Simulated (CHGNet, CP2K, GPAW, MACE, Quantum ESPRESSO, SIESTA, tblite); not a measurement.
## Glassy 86SiO2-5SrO-5ZnO-5MgO (mol %) (63 atoms): one structure in several programs

Wanted: errors of other methods on glassy 86SiO2-5SrO-5ZnO-5MgO (mol %) (63 atoms). A plane-wave run serves as the reference.

Main program and level: Quantum ESPRESSO 7.5; Kohn-Sham DFT, PBE, SSSP efficiency 1.3.0 pseudopotentials, plane waves.

## Step 1: The structure

The cell holds 63 atoms: 19 Si, 1 Sr, 1 Zn, 1 Mg and 41 O. Cell: a = 9.658 Å, b = 9.658 Å, c = 9.658 Å, α = 90.0°, β = 90.0°, γ = 90.0°. 63 atoms (19 Si, 1 Sr, 1 Zn, 1 Mg, 41 O) placed at random at 2.44 g/cm³, melted at 4000 K for 10 ps at fixed volume with the Morse and Coulomb pair potential with partial charges (Pedone, Malavasi, Menziani, Cormack and Segre, J. Phys. Chem. B 110, 11780 (2006)). Quenched from 4000 K to 300 K at 50 K/ps and fixed volume, held 10 ps at zero pressure. Then every atom was moved at random, 0.05 Å r.m.s. a Cartesian component.

## Step 2: The reference run

pw.in reads:

```
&control
  calculation = 'scf'
  pseudo_dir = './pseudo'
  outdir = './tmp'
  disk_io = 'none'
  tprnfor = .true.
  tstress = .true.
/
&system
  ibrav = 0
  nat = 63
  ntyp = 5
  ecutwfc = 60
  ecutrho = 480
  nosym = .true.
  occupations = 'smearing'
  smearing = 'fd'
  degauss = 0.003675
/
&electrons
  conv_thr = 3.2e-07
  electron_maxstep = 100
  mixing_beta = 0.4
  mixing_mode = 'plain'
  diagonalization = 'david'
/
ATOMIC_SPECIES
Si 28.085 Si.upf
Sr 87.620 Sr.upf
Zn 65.380 Zn.upf
Mg 24.305 Mg.upf
O 15.999 O.upf
CELL_PARAMETERS angstrom
9.65803 0.00000 0.00000
0.00000 9.65803 0.00000
0.00000 0.00000 9.65803
ATOMIC_POSITIONS crystal
Si 0.59793 0.17999 0.24857
Si 0.81804 0.77629 0.57151
Si 0.35836 0.01001 0.08947
Si 0.28479 0.52112 0.05350
Si 0.11993 0.25108 0.14843
Si 0.53216 0.40163 0.44471
Si 0.69904 0.63452 0.10186
Si 0.81864 0.31374 0.04858
Si 0.49778 0.04138 0.82102
Si 0.46253 0.36841 0.85483
Si 0.35441 0.92263 0.53659
Si 0.61246 0.63729 0.78663
[... 47 atom lines left out ...]
O 0.94650 0.94509 0.01073
O 0.49783 0.20893 0.85081
O 0.70070 0.22484 0.11974
O 0.96431 0.24781 0.10660
K_POINTS gamma
```

On the command line:

```console
> OMP_NUM_THREADS=1 mpirun -np 4 pw.x -in pw.in > output.txt
```

Output:

```text
Program PWSCF
     gamma-point specific algorithms are used
     one sub-group per band group will be used
     scalapack distributed-memory algorithm (size of sub-group:  2*  2 procs)
     Parallelization info
     sticks:   dense  smooth     PW     G-vecs:    dense   smooth      PW
     Min        3184    1588    398               270043    95477   11954
     Max        3185    1594    400               270044    95480   11960
     Sum       12737    6361   1597              1080175   381915   47833
     bravais-lattice index     =            0
     lattice parameter (alat)  =      18.2510  a.u.
     unit-cell volume          =    6079.4214 (a.u.)^3
     number of atoms/cell      =           63
     number of atomic types    =            5
[... lines left out ...]
     scf convergence threshold =      3.2E-07
[... lines left out ...]
     number of k points=     1  Fermi-Dirac smearing, width (Ry)=  0.0037
[... lines left out ...]
     total energy              =   -2491.96762798 Ry
[... lines left out ...]
     total energy              =   -2496.05268807 Ry
[... lines left out ...]
     total energy              =   -2496.10224576 Ry
[... lines left out ...]
     c_bands:  1 eigenvalues not converged
[... lines left out ...]
     total energy              =   -2496.13172283 Ry
[... lines left out ...]
     total energy              =   -2496.13172296 Ry
[... lines left out ...]
   -16.4635 -16.4069 -16.2680 -16.1814 -16.0956 -16.0417 -15.9390 -15.8584
[...]
9.9188   9.9796  10.0950  10.2334  10.3782  10.5492  10.5608  10.6150
    10.7433  10.8221  10.8804  10.9913  10.9955  11.0615  11.1428  11.1487
    11.1729  11.2807  11.3853  11.4424
     the Fermi energy is     4.9171 ev
!    total energy              =   -2496.13172306 Ry
     estimated scf accuracy    <          9.4E-09 Ry
     smearing contrib. (-TS)   =      -0.00000000 Ry
     internal energy E=F+TS    =   -2496.13172306 Ry
     The total energy is F=E-TS. E is the sum of the following terms:
     one-electron contribution =   -1625.03028859 Ry
     hartree contribution      =     989.43309315 Ry
     xc contribution           =    -492.81172023 Ry
     ewald contribution        =    -947.05023879 Ry
     one-center paw contrib.   =    -420.67256860 Ry
     convergence has been achieved in  12 iterations
     negative rho (up, down):  6.596E-02 0.000E+00
     Forces acting on atoms (cartesian axes, Ry/au):
     atom    1 type  1   force =     0.02881433   -0.02054277   -0.12460882
     atom    2 type  1   force =    -0.11583626   -0.23868900   -0.03431036
     atom    3 type  1   force =    -0.18308188    0.08687447    0.19143311
[...]
atom   62 type  5   force =    -0.06185107   -0.03332446    0.03465392
     atom   63 type  5   force =    -0.07149979    0.00417150    0.01041263
     Total force =     1.434472     Total SCF correction =     0.000229
     Computing stress (Cartesian axis) and pressure
     negative rho (up, down):  6.596E-02 0.000E+00
          total   stress  (Ry/bohr**3)                   (kbar)     P=       58.00
   0.00037550   0.00006025   0.00004262           55.24        8.86        6.27
   0.00006025   0.00043561  -0.00002332            8.86       64.08       -3.43
   0.00004262  -0.00002332   0.00037167            6.27       -3.43       54.67
     Message from routine punch:
     Nothing written, as per user request (disk_io='none')
```

The job ended after 2.1 min (4 MPI ranks of Arm Neoverse V1, shared host; peak memory 2.8 GiB).

Banners, paths, timers and routine set-up lines are dropped from the logs unmarked, and long logs keep their key lines alone; longer cuts are marked.

Numbers from this run:

```
r.m.s. force component                           : 2.683 eV/Å
longest force                                    : 12.65 eV/Å
pressure                                         : 5.8 GPa
gap (highest filled to lowest empty level) : 2.472 eV
```

## Step 3: Structure statistics

Density 2.52 g/cm³, 14.30 Å³ an atom.

Pair distribution functions g(r), in bins of 0.2 Å:

```tsv
r (Å)	total	O-O	O-Si	O-Mg	O-Sr	O-Zn	Si-Si
1.40	0.34	0.00	0.86	0.00	0.00	0.00	0.00
1.60	4.10	0.00	10.44	0.00	0.00	0.00	0.00
1.80	0.88	0.00	2.12	0.00	0.00	2.48	0.00
2.00	0.13	0.00	0.00	4.49	0.00	2.03	0.00
2.20	0.11	0.00	0.00	1.76	0.00	3.62	0.00
2.40	0.46	0.94	0.00	0.00	3.04	0.00	0.00
2.60	1.96	4.50	0.00	0.00	0.00	1.22	0.29
2.80	0.82	1.66	0.17	0.00	1.18	0.00	0.24
3.00	0.50	0.52	0.10	0.00	0.00	0.00	2.22
3.20	0.95	0.67	0.52	1.79	0.86	0.00	3.91
3.40	0.72	0.74	0.64	0.00	1.53	1.47	0.54
3.60	0.97	0.91	1.14	1.37	1.35	1.35	0.15
3.80	0.98	0.56	1.71	0.63	0.00	0.58	0.14
4.00	1.20	0.58	1.97	1.06	0.00	2.74	0.61
4.20	1.53	0.90	2.52	0.00	1.48	1.45	0.78
4.40	0.90	0.77	0.77	2.70	1.36	1.36	1.44
4.60	0.92	0.96	0.67	1.65	1.63	1.25	1.42
```

Bonds by pair of elements; cutoffs follow the first minimum of g(r), held within bounds set by covalent radii, and pairs that aren't listed don't count as bonded (cutoffs were set anew for this text, so counts can differ from the run's own analysis):

```tsv
pair A-B	cutoff (Å)	bonds	mean length (Å)	spread (Å)	shortest (Å)	B about A	A about B
O-Si	2.16	76	1.62	0.078	1.43	1.85	4
O-Mg	2.42	3	2.07	0.138	1.91	0.073	3
O-Sr	3.05	3	2.51	0.171	2.31	0.073	3
O-Zn	2.2	3	2.02	0.109	1.86	0.073	3
```

How many atoms have how many bonded neighbours:

```tsv
element	mean	2	3	4
Mg	3	0	1	0
O	2.07	38	3	0
Si	4	0	0	19
Sr	3	0	1	0
Zn	3	0	1	0
```

Oxygen atoms by the number of network formers (Si, P, Ge, B, Al, As, Ga) bound to them:

```tsv
network formers bound to O	O atoms	per cent
0	0	0
1	6	14.6
2	35	85.4
```

Network units: each former by its oxygen neighbours and how many of them bridge to another former:

```tsv
former	O neighbours	bridging O	atoms
Si	4	3	6
Si	4	4	13
```

Rings of the network by King's shortest-path rule, up to 12 atoms, one path for each pair of neighbours; H, halogens, alkali and alkaline-earth atoms are left out, and the last column divides by all other atoms, bonded or not:

```tsv
ring size (atoms)	rings	per network atom
8	2	0.033
10	8	0.131
12	10	0.164
```

## Step 4: The ladder

The programs:
- CHGNet: machine-learned potential, published weights.
- CP2K 2026.2: Gaussian basis with GTH pseudopotentials and a plane-wave density; labels give functional, basis (MOLOPT sets; SR short-range, UZH the newer set with its own potentials), grid cutoff/relative cutoff and solver (OT: orbital transformation; TRS4, TC2, SIGN: linear-scaling purification with its sparsity filter), or its built-in tight binding.
- GPAW 26.7.0: PAW with atomic orbitals (LCAO), plane waves or a real-space grid of spacing h.
- MACE: machine-learned potential, published weights.
- SIESTA 5.4.2: numerical atomic orbitals, whose automatically made sets are far from complete, with PseudoDojo norm-conserving potentials that we converted to its format (checked against plane waves on the same files for H, C, O, Si, Ge and Ca alone); labels give functional, basis size, energy shift and mesh cutoff.
- tblite 0.8.0: extended tight binding, driven from Python.

All use the same cell and atoms; the electronic-structure runs use the same k-mesh, and an electronic temperature of 580 K (0.05 eV) where levels are smeared.

Differences are against the plane-wave reference, forces as r.m.s. over components; share is that over the reference's r.m.s. force, slope the least-squares factor from reference forces to these. Total energies of different programs have different zeros and aren't compared.

```tsv
run	Δ force, r.m.s. (meV/Å)	share (%)	slope	Δ pressure (GPa)	Δ gap (eV)	cores	CPU time	memory (GiB)
reference	-	-	-	-	-	4	8.3 min	2.8
CHGNet 0.3.0 potential	183	6.82	0.980	-0.141	-	1	-	-
CP2K PBE, DZVP-MOLOPT-SR, 1200/50 Ry, TRS4 filter 1e-03, SCF 1e-04 (coarse)	330	12.3	0.958	0.451	-	2	-	-
CP2K PBE, DZVP-MOLOPT-SR, 1200/50 Ry, diagonalisation	148	5.53	0.972	-0.234	-0.0302	2	-	-
CP2K PBE, DZVP-MOLOPT-SR, 420/50 Ry, diagonalisation (coarse)	463	17.3	0.969	-0.232	-0.0429	2	-	-
GPAW PBE, LCAO dzp, h 0.18 Å	352	13.1	1.079	-	-0.202	1	-	-
GPAW PBE, LCAO dzp, h 0.25 Å (coarse)	372	13.9	1.079	-	-0.209	1	-	-
GPAW PBE, LCAO sz(dzp), h 0.18 Å (coarse)	1029	38.4	1.190	-	-0.501	1	-	-
GPAW PBE, LCAO szp(dzp), h 0.18 Å (coarse)	358	13.4	1.066	-	-0.404	1	-	-
MACE MP-0b3 medium potential	111	4.13	0.979	-0.354	-	1	-	-
MACE MPA-0 medium potential	105	3.90	0.985	-0.307	-	1	-	-
SIESTA PBE, DZP, shift 0.01 Ry, mesh 500 Ry	239	8.92	1.028	2.01	-0.154	2	-	-
tblite GFN1-xTB	656	24.4	0.868	2.81	-	1	-	-
```

Rows marked coarse were listed beforehand as settings not expected to be converged; some can still land near the reference.

CPU time is summed over cores on a shared host, where runs went side by side, so it is rough. Memory under MPI is the largest rank's times the ranks.

Mean charges by element (e), by run and scheme:

```tsv
run	scheme	Si	Sr	Zn	Mg	O
CP2K PBE, DZVP-MOLOPT-SR, 1200/50 Ry, diagonalisation	Mulliken	+0.84	+1.38	+0.87	+1.35	-0.48
CP2K PBE, DZVP-MOLOPT-SR, 1200/50 Ry, diagonalisation	Hirshfeld	+0.53	+0.69	+0.59	+0.70	-0.30
SIESTA PBE, DZP, shift 0.01 Ry, mesh 500 Ry	Hirshfeld	+0.40	+0.74	+0.90	+0.64	-0.24
tblite GFN1-xTB	Mulliken	+0.88	-1.88	+1.04	+0.80	-0.41
```

Within one program, basis, potentials and functional, energies share a zero. Each run against its twin at the usual cutoff or grid and solver:

```tsv
run	twin	Δ energy (meV/atom)	Δ force, r.m.s. (meV/Å)
CP2K PBE, DZVP-MOLOPT-SR, 1200/50 Ry, TRS4 filter 1e-03, SCF 1e-04	DZVP-MOLOPT-SR, 1200/50 Ry, diagonalisation	61.0	329
CP2K PBE, DZVP-MOLOPT-SR, 420/50 Ry, diagonalisation	DZVP-MOLOPT-SR, 1200/50 Ry, diagonalisation	-1.88	426
GPAW PBE, LCAO dzp, h 0.25 Å	LCAO dzp, h 0.18 Å	282	144
```

A second geometry, displaced anew (every atom was moved at random, 0.08 Å r.m.s. a Cartesian component), gives an energy difference that all programs can be tested on. The reference puts it at 218.8 meV/atom.

```tsv
run	energy less the first geometry's (meV/atom)	error (meV/atom)	force share at the second geometry (%)
CP2K PBE, DZVP-MOLOPT-SR, 1200/50 Ry, diagonalisation	212.0	-6.83	5.43
CHGNet 0.3.0 potential	217.5	-1.31	5.89
MACE MPA-0 medium potential	216.1	-2.72	4.04
tblite GFN1-xTB	210.9	-7.91	15.1
MACE MP-0b3 medium potential	216.4	-2.43	4.27
SIESTA PBE, DZP, shift 0.01 Ry, mesh 500 Ry	225.0	6.15	5.69
GPAW PBE, LCAO dzp, h 0.18 Å	231.8	12.9	9.55
CP2K PBE, DZVP-MOLOPT-SR, 1200/50 Ry, TRS4 filter 1e-03, SCF 1e-04	237.9	19.0	11.8
GPAW PBE, LCAO sz(dzp), h 0.18 Å	237.7	18.9	23.9
CP2K PBE, DZVP-MOLOPT-SR, 420/50 Ry, diagonalisation	210.8	-8.06	11.7
GPAW PBE, LCAO dzp, h 0.25 Å	233.0	14.2	9.73
GPAW PBE, LCAO szp(dzp), h 0.18 Å	224.8	5.97	8.44
```

## Step 5: What came out

```json
{
  "reference r.m.s. force component": "2.68 eV/Å",
  "nearest in forces": "MACE MPA-0 medium potential, 3.9 %",
  "farthest in forces": "GPAW PBE, LCAO sz(dzp), h 0.18 Å (coarse), 38 %"
}
```

The PBE runs in local orbitals, coarse settings apart, differ by 5.5 % (CP2K PBE, DZVP-MOLOPT-SR, 1200/50 Ry, diagonalisation) to 13 % (GPAW PBE, LCAO dzp, h 0.18 Å); basis, grid and potentials can all enter. Tight binding differs by 24 % (tblite GFN1-xTB); it is another model, with fitted parameters of its own, and the xTB methods hold dispersion. Machine-learned potentials differ by 3.9 % (MACE MPA-0 medium potential) to 6.8 % (CHGNet 0.3.0 potential); they were trained on other programs' data. Runs with settings chosen to be coarse differ by 12 % (CP2K PBE, DZVP-MOLOPT-SR, 1200/50 Ry, TRS4 filter 1e-03, SCF 1e-04) to 38 % (GPAW PBE, LCAO sz(dzp), h 0.18 Å), their programs' other errors included. GPAW PBE, LCAO sz(dzp), h 0.18 Å stiffens the forces by a factor of 1.19 while following their directions (correlation 0.963); the slopes of the 4 GPAW runs lie between 1.07 and 1.19. At the same functional, gaps differ from the reference's 2.47 eV by between -0.50 and -0.03 eV. In pressure, SIESTA PBE, DZP, shift 0.01 Ry, mesh 500 Ry misses by +2.0 GPa, at the same functional. Charges hang on model, scheme and program or settings: among these rows the mean for Sr runs from -1.88 to +1.38 e, even in sign. The energy difference between the two geometries, 219 meV/atom in the reference, is met best by CHGNet 0.3.0 potential (-1.31) and worst by CP2K PBE, DZVP-MOLOPT-SR, 1200/50 Ry, TRS4 filter 1e-03, SCF 1e-04 (coarse) (+19) and GPAW PBE, LCAO sz(dzp), h 0.18 Å (coarse) (+18.9). In the reference: filled and empty levels are parted by 2.47 eV (on the run's k-points); a semilocal functional tends to put such gaps too low. In a disordered cell it changes from sample to sample, and tail or defect levels can set it. In the reference: By these cutoffs all Mg atoms have 3, 93 % of O atoms have 2, all Si atoms have 4 and all Sr atoms have 3 bonded neighbours. Periodic xTB results under one method name differ between programs and library versions. Forces of 2.7 eV/Å r.m.s. are well above thermal ones: they come largely from the bond lengths of the classical model and from the random displacements, and they dominate the comparison. The potentials hold different valence shells: 354 electrons in the reference, 362 in SIESTA; this bears on differences. The reference's pressure holds the uncorrected Pulay stress of its 60 Ry basis, so small pressure differences, and their order, may be the reference's own error. Machine-learned potentials mimic data converged in k, so the reference's own k-point error enters their differences. The quench rate of 50 K/ps is many orders above laboratory rates, so the cell is likely richer in defects and strain than a real sample. The network of bonds at the start is that of the classical potential that made the cell, and needn't be the one that DFT or experiment would give. The electronic-structure runs sample only Γ, in a cell whose shortest periodic width is 10 Å.

[Also dropped from logs without a mark: logging warnings of Python, and SIESTA's first energy breakdown and zero terms.]

[Logs are printed without paths, hosts, clocks, repeated set-up lines and the standing remarks that a program may print on its own settings, such as how far it seeks lower states.]

[Hosts, paths, dates, database ids (printed as entryN), source tags and the programs' standing remarks are cut or masked in the printed files.]
